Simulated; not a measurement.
# The (100) face of wurtzite ZnO (16-atom slab): surface electronic structure

Aim: the bands that angle-resolved photoemission would see on the (100) face of wurtzite ZnO (16-atom slab), and the vacuum level.

What experiments report for this system:
- Work function, clean annealed (10-10) surface: 4.4 eV (photoemission; single crystal, Ar sputtered and annealed in ultrahigh vacuum; 100 K; n-doped sample with donor-type surface defects; work function depends on surface preparation and band bending; value stated in passing in a figure caption). “Ultrafast generation and decay of a surface metal”, 2021, pmc:7881126.
- Work function, pristine mixed-terminated surface: 4.5 eV (laser photoelectron spectroscopy, secondary electron cutoff; hydrothermal single crystal, sputtered and annealed in UHV; Freshly annealed surface; illumination lowers the work function by a few 10 meV). “Local Aspects of Hydrogen-Induced Metallization of the ZnO(10\mathbf\overline10) Surface”, 2015, arxiv:1502.04869.

Program: an electronic-structure code. Level of theory: DFT, PBEsol, plane-wave PAW, scalar-relativistic; PAW set soft_1. Results are calculated unless marked as measured.

### Step 1. The starting structure

The cell holds 16 atoms: 8 O and 8 Zn. Cell: a = 3.249 Å, b = 5.206 Å, c = 23.380 Å, α = 90.0°, β = 90.0°, γ = 90.0°. It derives from ZnO. How the cell was made: stoichiometric; both faces alike; atoms in the cell: 16. Regions: L1, 2 atoms (1 Zn and 1 O); L2, 2 atoms (1 O and 1 Zn); L3, 2 atoms (1 O and 1 Zn); mid, 4 atoms (2 Zn and 2 O); rest, 6 atoms (3 Zn and 3 O). Vacuum lies along c.

### Step 2. Relaxation

The cut or typed positions aren't at rest, and spectra shift with geometry, so the relaxation comes first. 8 atoms are held to stand for the bulk.

The input, input.yaml:

```yaml
crystal:
  lattice:
    - [3.249308, 0.0, 0.0]
    - [0.0, 5.205709, 0.0]
    - [0.0, 0.0, 23.3799442424]
  atoms:
    - { symbol: O, position: [0.75, 0.62099, 0.700598088] }
    - { symbol: Zn, position: [0.75, 0.0, 0.700598088] }
    - { symbol: Zn, position: [0.25, 0.5, 0.660478471] }
    - { symbol: O, position: [0.25, 0.12099, 0.660478471] }
    - { symbol: Zn, position: [0.25, 0.0, 0.580239235] }
    - { symbol: O, position: [0.25, 0.62099, 0.580239235] }
    - { symbol: Zn, position: [0.75, 0.5, 0.540119618] }
    - { symbol: O, position: [0.75, 0.12099, 0.540119618] }
    - { symbol: O, position: [0.75, 0.62099, 0.459880382] }
    - { symbol: Zn, position: [0.75, 0.0, 0.459880382] }
    - { symbol: Zn, position: [0.25, 0.5, 0.419760765] }
    - { symbol: O, position: [0.25, 0.12099, 0.419760765] }
    - { symbol: Zn, position: [0.25, 0.0, 0.339521529] }
    - { symbol: O, position: [0.25, 0.62099, 0.339521529] }
    - { symbol: Zn, position: [0.75, 0.5, 0.299401912] }
    - { symbol: O, position: [0.75, 0.12099, 0.299401912] }
kpoints:
  mp_grid: { grid: [6, 4, 1] }
scf:
  occupations: { method: fermi_dirac, width: 0.02 }
  n_extra_bands: 13
hamiltonian:
  xc: pbesol
  pseudopotentials: { kind: paw, paw: { folder: soft_1 }, xc_functional: pbe }
output:
  forces: true
  write_potential: true
  volumetric_format: []
relax:
  f_tol: 0.03
  max_steps: 45
  constraints: [{ sites: [4, 5, 6, 7, 8, 9, 10, 11] }]
```

The run is started by

```console
dft run input.yaml --threads 4 --pin off --max-ram 11264MiB --backend cpu --events-out ev --progress --plain --runs-dir out
```

Numbers of over 12 decimals in the logs are rounded to 6 here.

Log:

```text
scf.n_extra_bands = 13 over 72 filled bands (N_el = 144.0): the run solves 85 bands
Engine: dft, x86_64-unknown-linux-gnu
Pseudopotentials: kind: paw
Pseudopotential: O, paw, valence charge 6, recommended cutoff 420 eV (normal), soft_1/O.paw
Pseudopotential: Zn, paw, valence charge 12, recommended cutoff 420 eV (normal), soft_1/Zn.paw
Functional definition: PBEsol
  exchange = pbesol_x
  correlation = pbesol_c
Crystal: 16 atoms, lattice volume = 395.471 Å³
Basis set: ecut = 420 eV, 7797 PW (Γ), exchange–correlation on 48×72×320 points (8 copies of the dense FFT grid, shifted against one another)
Bands: 85, of which v1, the nominal top of the filled ones, is band 72 counted from 1 (71 counted from 0)
Symmetry: 4 space group operations
Space group: Pmc21 (ITA 26), of the structure as read, at distance tolerance 7.3e-5 Å
k-points: 12 of 24 (time reversal used)
Non-local potential: O, projectors of the file, l = 0: 2, l = 1: 2, l = 2: 1
Non-local potential: Zn, projectors of the file, l = 0: 2, l = 1: 2, l = 2: 3, l = 3: 1
PAW form: soft (Blöchl's): semilocal exchange-correlation on the pseudo side does not see the compensation charge
PAW frozen core: O, regenerated for the run's functional, and the local potential with it (the file was generated under x = pbe(κ = 0.804, μ = 0.219515), c = pbe(β = 0.066725))
PAW frozen core: Zn, regenerated for the run's functional, and the local potential with it (the file was generated under x = pbe(κ = 0.804, μ = 0.219515), c = pbe(β = 0.066725))
PAW one-centre angular grid: O, 110 points (default); XC on 64 Gauss nodes
PAW one-centre angular grid: Zn, 590 points (default); XC on 64 Gauss nodes
Initial density: superposition of atomic densities (neutral atoms: chi_scale 0, normalization atom)
Initial wavefunctions: pseudopotential atomic-orbital guess
Functional: x = pbesol(κ = 0.804, μ = 0.123457), c = pbesol(β = 0.046)
SCF iter   1: F=—  HF=-30746.862640 eV  |F-HF|=—  |Δ(HF+E_count)|=         —  Δρ=9.95e-2  dr2=4.63e1  ethr=3.10e-3  ⟨swp⟩=8.2  Hψ=4931  notcnv=0  defer=7
preconditioner: auto → Resta (q_TF=auto, 2.306 Å⁻¹)  ε∞=4.8  [insulator: Δε(μ)=1.733 eV  Ē_g=11.443 eV  σ=0.020 eV  W_gap=1.00  n_scr=76 (ndim 8)  ℏωp=22.4 eV  f_vac=0.482  D(μ)=0.00/eV (n_scr^D=0)  ε∞_Penn≈4.8  vacuum switching on, ρ_ref=9.5e-3 e/Å³]
SCF iter   2: F=—  HF=-30735.030828 eV  |F-HF|=—  |Δ(HF+E_count)|=    1.18e1  Δρ=4.40e-2  dr2=3.09e0  ethr=3.10e-3  ⟨swp⟩=4.0  Hψ=2392  notcnv=0  defer=96
SCF iter   3: F=—  HF=-30734.366430 eV  |F-HF|=—  |Δ(HF+E_count)|=   6.64e-1  Δρ=1.75e-2  dr2=9.62e-1  ethr=2.15e-3  ⟨swp⟩=2.4  Hψ=2061  notcnv=0  defer=90
SCF iter   4: F=—  HF=-30734.274903 eV  |F-HF|=—  |Δ(HF+E_count)|=   9.15e-2  Δρ=1.34e-2  dr2=4.28e-1  ethr=6.68e-4  ⟨swp⟩=3.0  Hψ=1818  notcnv=0  defer=90
SCF iter   5: F=—  HF=-30734.146801 eV  |F-HF|=—  |Δ(HF+E_count)|=   1.28e-1  Δρ=2.35e-3  dr2=1.55e-2  ethr=2.97e-4  ⟨swp⟩=2.0  Hψ=2008  notcnv=0  defer=90
SCF iter   6: F=—  HF=-30734.154421 eV  |F-HF|=—  |Δ(HF+E_count)|=   7.62e-3  Δρ=1.45e-3  dr2=7.23e-3  ethr=1.08e-5  ⟨swp⟩=2.4  Hψ=1780  notcnv=0  defer=90
SCF iter   7: F=—  HF=-30734.153578 eV  |F-HF|=—  |Δ(HF+E_count)|=   8.44e-4  Δρ=4.22e-4  dr2=1.14e-3  ethr=5.02e-6  ⟨swp⟩=2.0  Hψ=1867  notcnv=0  defer=90
SCF iter   8: F=—  HF=-30734.153639 eV  |F-HF|=—  |Δ(HF+E_count)|=   6.16e-5  Δρ=2.92e-4  dr2=2.26e-4  ethr=7.94e-7  ⟨swp⟩=2.0  Hψ=1725  notcnv=0  defer=90
SCF iter   9: F=—  HF=-30734.153722 eV  |F-HF|=—  |Δ(HF+E_count)|=   8.29e-5  Δρ=2.35e-4  dr2=1.75e-4  ethr=1.57e-7  ⟨swp⟩=2.0  Hψ=1783  notcnv=0  defer=90
SCF iter  10: F=-30734.153688 eV  HF=-30734.153686 eV  |F-HF|=1.97e-6  |Δ(HF+E_count)|=   3.58e-5  Δρ=2.35e-5  dr2=2.80e-6  ethr=1.56e-8  ⟨swp⟩=10.1  Hψ=9911  notcnv=0
SCF 1 converged in 10 iterations: F = -30734.153688 eV  dr2 = 2.80e-6
  greatest PAW one-centre occupation: 0.989 electrons in one spin orbital (limit 2), on the Zn atom at site 1 (counted from 0), in its partial waves of l = 2
relax step   1: F+E_penalty+E_count = -30734.15368817 eV  Δ(F+E_penalty+E_count) = +0.000e0 eV  max|allowed force component| = 1.359e0 eV/Å  Δτ_max = 0.0000 Å  (10 SCF iters, dr2 threshold 2.25e-5 eV, accepted)
Initial density: handed on by an earlier stage of this run
Initial wavefunctions: those handed on with the density
iter 1 solved again at ethr=4.93e-5 eV; its pass at ethr=3.10e-3 eV (dr2=7.10e-2 eV) is discarded
SCF iter   1: F=—  HF=-30734.638969 eV  |F-HF|=—  |Δ(HF+E_count)|=         —  Δρ=4.62e-3  dr2=6.82e-2  ethr=4.93e-5  ⟨swp⟩=2.2  Hψ=4736  notcnv=0  defer=90
preconditioner: auto → Resta (q_TF=auto, 2.306 Å⁻¹)  ε∞=5.0  [insulator: Δε(μ)=0.662 eV  Ē_g=11.274 eV  σ=0.020 eV  W_gap=1.00  n_scr=76 (ndim 8)  ℏωp=22.4 eV  f_vac=0.501  D(μ)=0.00/eV (n_scr^D=0)  ε∞_Penn≈5.0  vacuum switching on, ρ_ref=9.2e-3 e/Å³]
SCF iter   2: F=—  HF=-30734.629249 eV  |F-HF|=—  |Δ(HF+E_count)|=   9.72e-3  Δρ=2.48e-3  dr2=2.53e-2  ethr=4.74e-5  ⟨swp⟩=3.1  Hψ=1593  notcnv=0  defer=90
SCF iter   3: F=—  HF=-30734.626033 eV  |F-HF|=—  |Δ(HF+E_count)|=   3.22e-3  Δρ=1.49e-3  dr2=7.22e-3  ethr=1.75e-5  ⟨swp⟩=2.3  Hψ=1872  notcnv=0  defer=90
SCF iter   4: F=—  HF=-30734.624784 eV  |F-HF|=—  |Δ(HF+E_count)|=   1.25e-3  Δρ=3.33e-4  dr2=6.43e-4  ethr=5.01e-6  ⟨swp⟩=2.0  Hψ=1879  notcnv=0  defer=90
SCF iter   5: F=—  HF=-30734.625034 eV  |F-HF|=—  |Δ(HF+E_count)|=   2.50e-4  Δρ=2.75e-4  dr2=2.90e-4  ethr=4.47e-7  ⟨swp⟩=2.0  Hψ=1786  notcnv=0  defer=90
SCF iter   6: F=-30734.625027 eV  HF=-30734.625014 eV  |F-HF|=1.33e-5  |Δ(HF+E_count)|=   2.02e-5  Δρ=6.43e-5  dr2=2.00e-5  ethr=6.94e-8  ⟨swp⟩=10.2  Hψ=10129  notcnv=0
SCF 2 converged in 6 iterations: F = -30734.625027 eV  dr2 = 2.00e-5
relax step   2: F+E_penalty+E_count = -30734.62502722 eV  Δ(F+E_penalty+E_count) = -4.713e-1 eV  max|allowed force component| = 8.611e-1 eV/Å  Δτ_max = 0.1619 Å  (6 SCF iters, dr2 threshold 1.00e-4 eV, accepted)
SCF iter   1: F=—  HF=-30734.884899 eV  |F-HF|=—  |Δ(HF+E_count)|=         —  Δρ=6.76e-3  dr2=1.08e-1  ethr=6.78e-4  ⟨swp⟩=6.4  Hψ=3745  notcnv=0  defer=48
preconditioner: auto → Resta (q_TF=auto, 2.306 Å⁻¹)  ε∞=4.8  [insulator: Δε(μ)=0.890 eV  Ē_g=11.478 eV  σ=0.020 eV  W_gap=1.00  n_scr=76 (ndim 8)  ℏωp=22.4 eV  f_vac=0.510  D(μ)=0.00/eV (n_scr^D=0)  ε∞_Penn≈4.8  vacuum switching on, ρ_ref=9.6e-3 e/Å³]
SCF iter   2: F=—  HF=-30734.875479 eV  |F-HF|=—  |Δ(HF+E_count)|=   9.42e-3  Δρ=3.08e-3  dr2=3.25e-2  ethr=7.49e-5  ⟨swp⟩=3.1  Hψ=2099  notcnv=0  defer=88
SCF iter   3: F=—  HF=-30734.872444 eV  |F-HF|=—  |Δ(HF+E_count)|=   3.04e-3  Δρ=1.66e-3  dr2=1.02e-2  ethr=2.26e-5  ⟨swp⟩=2.1  Hψ=1698  notcnv=0  defer=88
SCF iter   4: F=—  HF=-30734.872302 eV  |F-HF|=—  |Δ(HF+E_count)|=   1.41e-4  Δρ=5.78e-4  dr2=1.16e-3  ethr=7.09e-6  ⟨swp⟩=2.0  Hψ=1795  notcnv=0  defer=88
SCF iter   5: F=—  HF=-30734.872368 eV  |F-HF|=—  |Δ(HF+E_count)|=   6.64e-5  Δρ=3.08e-4  dr2=3.80e-4  ethr=8.05e-7  ⟨swp⟩=2.0  Hψ=1840  notcnv=0  defer=88
SCF iter   6: F=—  HF=-30734.872387 eV  |F-HF|=—  |Δ(HF+E_count)|=   1.85e-5  Δρ=1.25e-4  dr2=7.34e-5  ethr=2.64e-7  ⟨swp⟩=2.5  Hψ=1718  notcnv=0  defer=88
SCF iter   7: F=-30734.872392 eV  HF=-30734.872396 eV  |F-HF|=4.14e-6  |Δ(HF+E_count)|=   8.99e-6  Δρ=5.07e-5  dr2=1.25e-5  ethr=3.22e-8  ⟨swp⟩=12.0  Hψ=10815  notcnv=0
SCF 3 converged in 7 iterations: F = -30734.872392 eV  dr2 = 1.25e-5
  greatest PAW one-centre occupation: 0.989 electrons in one spin orbital (limit 2), on the Zn atom at site 14 (counted from 0), in its partial waves of l = 2
relax step   3: F+E_penalty+E_count = -30734.87239178 eV  Δ(F+E_penalty+E_count) = -2.474e-1 eV  max|allowed force component| = 6.597e-1 eV/Å  Δτ_max = 0.1884 Å  (7 SCF iters, dr2 threshold 4.63e-5 eV, accepted)
SCF iter   1: F=—  HF=-30734.913475 eV  |F-HF|=—  |Δ(HF+E_count)|=         —  Δρ=1.93e-3  dr2=1.50e-2  ethr=5.61e-5  ⟨swp⟩=5.8  Hψ=3234  notcnv=0  defer=92
preconditioner: auto → Resta (q_TF=auto, 2.306 Å⁻¹)  ε∞=4.8  [insulator: Δε(μ)=0.877 eV  Ē_g=11.492 eV  σ=0.020 eV  W_gap=1.00  n_scr=76 (ndim 8)  ℏωp=22.4 eV  f_vac=0.509  D(μ)=0.00/eV (n_scr^D=0)  ε∞_Penn≈4.8  vacuum switching on, ρ_ref=9.6e-3 e/Å³]
SCF iter   2: F=—  HF=-30734.909797 eV  |F-HF|=—  |Δ(HF+E_count)|=   3.68e-3  Δρ=9.73e-4  dr2=4.28e-3  ethr=1.05e-5  ⟨swp⟩=2.2  Hψ=1547  notcnv=0  defer=92
SCF iter   3: F=—  HF=-30734.908876 eV  |F-HF|=—  |Δ(HF+E_count)|=   9.21e-4  Δρ=6.48e-4  dr2=1.42e-3  ethr=2.97e-6  ⟨swp⟩=2.0  Hψ=1781  notcnv=0  defer=92
SCF iter   4: F=—  HF=-30734.908529 eV  |F-HF|=—  |Δ(HF+E_count)|=   3.47e-4  Δρ=1.51e-4  dr2=1.19e-4  ethr=9.88e-7  ⟨swp⟩=2.0  Hψ=1720  notcnv=0  defer=92
SCF iter   5: F=—  HF=-30734.908549 eV  |F-HF|=—  |Δ(HF+E_count)|=   2.01e-5  Δρ=1.34e-4  dr2=5.48e-5  ethr=6.94e-8  ⟨swp⟩=10.9  Hψ=10523  notcnv=0
SCF iter   6: F=-30734.908541 eV  HF=-30734.908540 eV  |F-HF|=1.34e-6  |Δ(HF+E_count)|=   9.62e-6  Δρ=2.31e-5  dr2=2.21e-6  ethr=3.80e-8  ⟨swp⟩=11.9  Hψ=10901  notcnv=0
SCF 4 converged in 6 iterations: F = -30734.908541 eV  dr2 = 2.21e-6
  greatest PAW one-centre occupation: 0.988 electrons in one spin orbital (limit 2), on the Zn atom at site 14 (counted from 0), in its partial waves of l = 2
relax step   4: F+E_penalty+E_count = -30734.90854086 eV  Δ(F+E_penalty+E_count) = -3.615e-2 eV  max|allowed force component| = 7.270e-2 eV/Å  Δτ_max = 0.0342 Å  (6 SCF iters, dr2 threshold 1.00e-4 eV, accepted)
SCF iter   1: F=—  HF=-30734.909640 eV  |F-HF|=—  |Δ(HF+E_count)|=         —  Δρ=7.06e-4  dr2=1.69e-3  ethr=1.52e-5  ⟨swp⟩=3.8  Hψ=2484  notcnv=0  defer=88
preconditioner: auto → Resta (q_TF=auto, 2.306 Å⁻¹)  ε∞=4.8  [insulator: Δε(μ)=0.873 eV  Ē_g=11.497 eV  σ=0.020 eV  W_gap=1.00  n_scr=76 (ndim 8)  ℏωp=22.4 eV  f_vac=0.508  D(μ)=0.00/eV (n_scr^D=0)  ε∞_Penn≈4.8  vacuum switching on, ρ_ref=9.6e-3 e/Å³]
SCF iter   2: F=—  HF=-30734.909266 eV  |F-HF|=—  |Δ(HF+E_count)|=   3.75e-4  Δρ=4.06e-4  dr2=5.28e-4  ethr=1.17e-6  ⟨swp⟩=2.6  Hψ=1837  notcnv=0  defer=88
SCF iter   3: F=—  HF=-30734.909185 eV  |F-HF|=—  |Δ(HF+E_count)|=   8.08e-5  Δρ=3.00e-4  dr2=3.45e-4  ethr=3.67e-7  ⟨swp⟩=2.1  Hψ=1791  notcnv=0  defer=88
SCF iter   4: F=—  HF=-30734.909119 eV  |F-HF|=—  |Δ(HF+E_count)|=   6.57e-5  Δρ=4.53e-5  dr2=6.76e-6  ethr=2.40e-7  ⟨swp⟩=2.0  Hψ=1724  notcnv=0  defer=88
SCF iter   5: F=—  HF=-30734.909298 eV  |F-HF|=—  |Δ(HF+E_count)|=   1.79e-4  Δρ=3.00e-5  dr2=2.80e-6  ethr=4.69e-9  ⟨swp⟩=2.0  Hψ=1796  notcnv=0  defer=88
SCF iter   6: F=—  HF=-30734.909297 eV  |F-HF|=—  |Δ(HF+E_count)|=   4.82e-7  Δρ=5.88e-6  dr2=1.05e-7  ethr=1.94e-9  ⟨swp⟩=2.0  Hψ=1788  notcnv=0  defer=88
SCF iter   7: F=-30734.909298 eV  HF=-30734.909298 eV  |F-HF|=2.55e-10  |Δ(HF+E_count)|=   4.47e-8  Δρ=1.73e-6  dr2=1.09e-8  ethr=6.94e-11  ⟨swp⟩=9.2  Hψ=7859  notcnv=0
SCF 5 converged in 7 iterations: F = -30734.909298 eV  dr2 = 1.09e-8
relax step   5: F+E_penalty+E_count = -30734.90929753 eV  Δ(F+E_penalty+E_count) = -7.567e-4 eV  max|allowed force component| = 3.349e-2 eV/Å  Δτ_max = 0.0161 Å  (7 SCF iters, accepted)
SCF iter   1: F=—  HF=-30734.909428 eV  |F-HF|=—  |Δ(HF+E_count)|=         —  Δρ=2.90e-4  dr2=3.14e-4  ethr=1.72e-6  ⟨swp⟩=3.1  Hψ=2520  notcnv=0  defer=88
preconditioner: auto → Resta (q_TF=auto, 2.306 Å⁻¹)  ε∞=4.8  [insulator: Δε(μ)=0.882 eV  Ē_g=11.498 eV  σ=0.020 eV  W_gap=1.00  n_scr=76 (ndim 8)  ℏωp=22.4 eV  f_vac=0.509  D(μ)=0.00/eV (n_scr^D=0)  ε∞_Penn≈4.8  vacuum switching on, ρ_ref=9.6e-3 e/Å³]
SCF iter   2: F=—  HF=-30734.909366 eV  |F-HF|=—  |Δ(HF+E_count)|=   6.15e-5  Δρ=1.61e-4  dr2=8.32e-5  ethr=2.18e-7  ⟨swp⟩=2.2  Hψ=1586  notcnv=0  defer=88
SCF iter   3: F=—  HF=-30734.909538 eV  |F-HF|=—  |Δ(HF+E_count)|=   1.72e-4  Δρ=8.64e-5  dr2=3.60e-5  ethr=5.78e-8  ⟨swp⟩=2.0  Hψ=1724  notcnv=0  defer=88
SCF iter   4: F=—  HF=-30734.909531 eV  |F-HF|=—  |Δ(HF+E_count)|=   6.76e-6  Δρ=1.94e-5  dr2=1.44e-6  ethr=2.50e-8  ⟨swp⟩=2.0  Hψ=1724  notcnv=0  defer=88
SCF iter   5: F=—  HF=-30734.909532 eV  |F-HF|=—  |Δ(HF+E_count)|=   1.95e-7  Δρ=1.42e-5  dr2=6.61e-7  ethr=1.00e-9  ⟨swp⟩=2.0  Hψ=1796  notcnv=0  defer=88
SCF iter   6: F=-30734.909531 eV  HF=-30734.909531 eV  |F-HF|=1.01e-8  |Δ(HF+E_count)|=   6.47e-8  Δρ=2.37e-6  dr2=1.90e-8  ethr=6.94e-11  ⟨swp⟩=8.0  Hψ=8662  notcnv=0
SCF 6 converged in 6 iterations: F = -30734.909531 eV  dr2 = 1.90e-8
relax step   6: F+E_penalty+E_count = -30734.90953147 eV  Δ(F+E_penalty+E_count) = -2.339e-4 eV  max|allowed force component| = 3.175e-3 eV/Å  Δτ_max = 0.0061 Å  (6 SCF iters, accepted)
NSCF: frozen V_eff on 12 k-points
the band table was solved once a step of the walk had ended and its energy, with any forces and stress, was formed, with the checks that follow a solve (5360 applications of the Hamiltonian). They found nothing against the state; the energy, forces and stress were not computed again (output.eigenvalues in the input reference)
WARN: The output density's exchange-correlation potential varies sharply where the density is thin. Do not read a vacuum level from v_tot or v_xc, or from such a field of the output density. On a cell that repeats whose density bears no net charge and no dipole along the vacuum's axis use v_es (v_loc + v_h of the components); under efield.dipole_correction with no amplitude use v_es + v_field, which holds any externa [...]
SCF converged after 6 iterations
Free energy (F): -30734.909531 eV
Harris-Foulkes:  -30734.909531 eV  (|F-HF|=1.01e-8)
Internal energy: -30734.909531 eV  (E = F + TS)
E sigma→0 (E₀):  -30734.909531 eV
Fermi energy:    0.934813 eV
--- Per-component energies (eV) ---
  E_band       = -741.223517
  E_kinetic    = 2517.040834
  E_local      = -141977.005680  (includes V_loc(G=0)·N_el)
  E_nonlocal   = 7027.044856
  E_hartree    = 68272.778838
  E_xc         = -1180.292827
  E_vxc        = -1127.055415  (∫ρ·V_xc dr)
  E_paw        = -16150.966104  (= ΣΔE_a)
  E_vpaw       = -3726.829011  (= ΣTr[D̂ρ^β])
  E_aug_tail   = 0.004330  (compensation charges beyond the density's cutoff)
  E_ewald      = 50749.825071
  E_core_change = 6.661150  (= ΣΔE_core)
  E_smearing   = -0.000000  (= −TS)
  E_closure    = -0.000000  (closes the sum)
  Σ components = -30734.909531   (vs F -30734.909531, Δ=0.00e0)
--- Forces (eV/Å), atoms counted from 1 ---
  atom   1  O      0.00000000     0.00076535    -0.00007205
  atom   2  Zn     0.00000000    -0.00004912    -0.00030045
  atom   3  Zn     0.00000000    -0.00022964     0.00164451
  atom   4  O      0.00000000     0.00110477    -0.00317463
  atom   5  Zn     0.00000000    -0.04719485    -0.40132515
  atom   6  O      0.00000000    -0.02354675    -0.04336296
  atom   7  Zn    -0.00000000     0.14778345     0.17513228
  atom   8  O     -0.00000000    -0.07864624     0.19779729
  atom   9  O     -0.00000000    -0.07864624    -0.19779729
  atom  10  Zn    -0.00000000     0.14778345    -0.17513228
  atom  11  Zn     0.00000000    -0.04719485     0.40132515
  atom  12  O      0.00000000    -0.02354675     0.04336296
  atom  13  Zn     0.00000000    -0.00022964    -0.00164451
  atom  14  O      0.00000000     0.00110477     0.00317463
  atom  15  Zn     0.00000000    -0.00004912     0.00030045
  atom  16  O      0.00000000     0.00076535     0.00007205
  max |Σ_I F_I| component: 2.61e-5 eV/Å
--- Band table (eV; the first three rows and the last of 12) ---
  k-point 0: bands = [... 68 lower, 0.1309, 0.2144, 0.4362, 0.4955, 1.3731, 2.2653, 3.4788, 4.6125, ... 9 higher]
  k-point 1: bands = [... 68 lower, 0.1083, 0.1334, 0.2847, 0.3523, 2.3124, 2.8917, 3.8371, 4.7006, ... 9 higher]
  k-point 2: bands = [... 68 lower, 0.1236, 0.1236, 0.1344, 0.1344, 3.6185, 3.6185, 4.3557, 4.3557, ... 9 higher]
  k-point 11: bands = [... 68 lower, -0.9694, -0.9694, -0.5394, -0.5394, 5.4250, 5.4250, 6.0437, 6.0437, ... 9 higher]
--- Relaxed structure (6 steps of the walk, 6 accepted, 0 SCFs on fresh bases) ---
  F+E_penalty+E_count = -30734.90953147 eV   max|allowed force component| = 3.175e-3 eV/Å
  atoms:
    - { symbol: O, position: [0.75, 0.616155, 0.699197] }
    - { symbol: Zn, position: [0.75, -0.034871, 0.686170] }
    - { symbol: Zn, position: [0.25, 0.504695, 0.663808] }
    - { symbol: O, position: [0.25, 0.124873, 0.661331] }
    - { symbol: Zn, position: [0.25, 0.0, 0.580239235] }
    - { symbol: O, position: [0.25, 0.62099, 0.580239235] }
    - { symbol: Zn, position: [0.75, 0.5, 0.540119618] }
    - { symbol: O, position: [0.75, 0.12099, 0.540119618] }
    - { symbol: O, position: [0.75, 0.62099, 0.459880382] }
    - { symbol: Zn, position: [0.75, 0.0, 0.459880382] }
    - { symbol: Zn, position: [0.25, 0.5, 0.419760765] }
    - { symbol: O, position: [0.25, 0.12099, 0.419760765] }
    - { symbol: Zn, position: [0.25, 0.00469509, 0.336192] }
    - { symbol: O, position: [0.25, 0.624873, 0.338669] }
    - { symbol: Zn, position: [0.75, 0.465129, 0.313830] }
    - { symbol: O, position: [0.75, 0.116155, 0.300803] }
```

Elapsed: 1.8 min, on 4 threads of Intel Xeon at 2.50GHz (Skylake/Cascade Lake), shared host; peak memory 1.1 GiB; 6.4 min of CPU time.

The steps of the relaxation:

| step | energy less that of the first step (eV) | largest force component (eV/Å) |
| --- | --- | --- |
| 1 | 0.0000 | 1.3590 |
| 2 | -0.4713 | 0.8611 |
| 3 | -0.7187 | 0.6597 |
| 4 | -0.7549 | 0.0727 |
| 5 | -0.7556 | 0.0335 |
| 6 | -0.7558 | 0.0032 |

Forces are held to the 4 operations that the run works with; a distortion that breaks them can't arise in this run.

The atoms that moved most (Å):

| atom | dx | dy | dz | length |
| --- | --- | --- | --- | --- |
| Zn15 | 0.000 | -0.182 | 0.337 | 0.383 |
| Zn2 | 0.000 | -0.182 | -0.337 | 0.383 |
| Zn13 | 0.000 | 0.024 | -0.078 | 0.082 |
| Zn3 | 0.000 | 0.024 | 0.078 | 0.082 |
| O16 | 0.000 | -0.025 | 0.033 | 0.041 |
| O1 | 0.000 | -0.025 | -0.033 | 0.041 |
| O4 | 0.000 | 0.020 | 0.020 | 0.028 |
| O14 | 0.000 | 0.020 | -0.020 | 0.028 |

A gap read on the k-mesh alone can miss the band edges.

This step gave:

* free energy: -30734.9095 eV
* Fermi energy: 0.9348 eV
* symmetry operations: 4
* gap on the k-mesh: 0.8777 eV
* ionisation potential, upper face: 5.747 eV
* upper vacuum level less the lowest empty level (Kohn–Sham affinity): 4.870 eV
* ionisation potential, lower face: 5.747 eV

The relaxation ends 47 meV an atom lower, with a largest force component of 0.0032 eV/Å on the free atoms.

(Part 1 of 3 ends here.)

[Logs are printed without paths, hosts, clocks, repeated set-up lines and the standing remarks that a program may print on its own settings, such as how far it seeks lower states.]

[Hosts, paths, dates, database ids (printed as entryN), source tags and the programs' standing remarks are cut or masked in the printed files.]

[Maps of the electrostatic potential energy from the program leave out the sawtooth potential of an applied field or a dipole correction, so their vacuum need not be flat; work functions include it.]
